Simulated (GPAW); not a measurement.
Bi2Te2Se (R-3m), treated twice.

```xyz
5
Lattice="2.1610 1.2476 10.5856 -2.1610 1.2476 10.5856 0.0000 -2.4953 10.5856" Properties=species:S:1:pos:R:3 pbc="T T T"
Bi    0.0000    0.0000   19.3169
Bi    0.0000    0.0000   12.4398
Te    0.0000    0.0000    6.9736
Te    0.0000    0.0000   24.7831
Se    0.0000    0.0000    0.0000
```

The cell and positions are those that the Materials Project relaxed with its own functionals (PBE, PBE+U or r2SCAN), kept fixed. Spin-orbit coupling is left out unless a run names it.

The first (GPAW, G0W0 on LDA, PAW, 4×4×4 mesh, 94 bands, screening to 39 eV, Godby-Needs plasmon pole) moved the gap on the mesh from 0.34 eV to 0.52 eV.

What gap does the second give (GPAW, G0W0 on LDA, PAW, 4×4×4 mesh, 267 bands, screening to 78 eV, Godby-Needs plasmon pole)?

0.61 eV, that is +0.09 eV from the first. More bands and a higher cutoff deepen the correlation part, unequally for the two edges.

These stock PAW sets were not made for GW; the filled d or f shell of Se and Te lies in the frozen core, which bears on start and correction.

In the G0W0 run levels were corrected at 1 k point alone, so a gap called «on the mesh» is the least over those, and an edge elsewhere would be missed.

Measured cost of this study's runs, whether or not they are used above (GPAW, LDA, Bi2Te2Se, 5 atoms, cutoff 450 eV), all on 8 MPI ranks of Intel Xeon Platinum 8259CL at 2.50GHz (Skylake/Cascade Lake), shared host:

| run | k-mesh | bands | screening cutoff | frequencies | wall time |
| --- | --- | --- | --- | --- | --- |
| SCF | 6×6×6 | – | – | – | 47 s |
| states at fixed density | 4×4×4 | 586 | – | – | 2 min |
| G0W0 | 4×4×4 | 94 | 39 eV | plasmon pole | 7 min |
| G0W0 | 4×4×4 | 267 | 78 eV | plasmon pole | 23 min |

Each time is that of one step. Some steps read the files of earlier runs, which need not all be listed here.

[Paths, hosts, dates, memory and timing lines, banners, echoed tables and standing remarks are left out of the program output.]

[Logs are printed without paths, hosts, clocks, repeated set-up lines and the standing remarks that a program may print on its own settings, such as how far it seeks lower states.]

[Runs of the session that timed out or met a known fault of the program may be left out.]

[Hosts, paths, dates, database ids (printed as entryN), source tags and the programs' standing remarks are cut or masked in the printed files.]
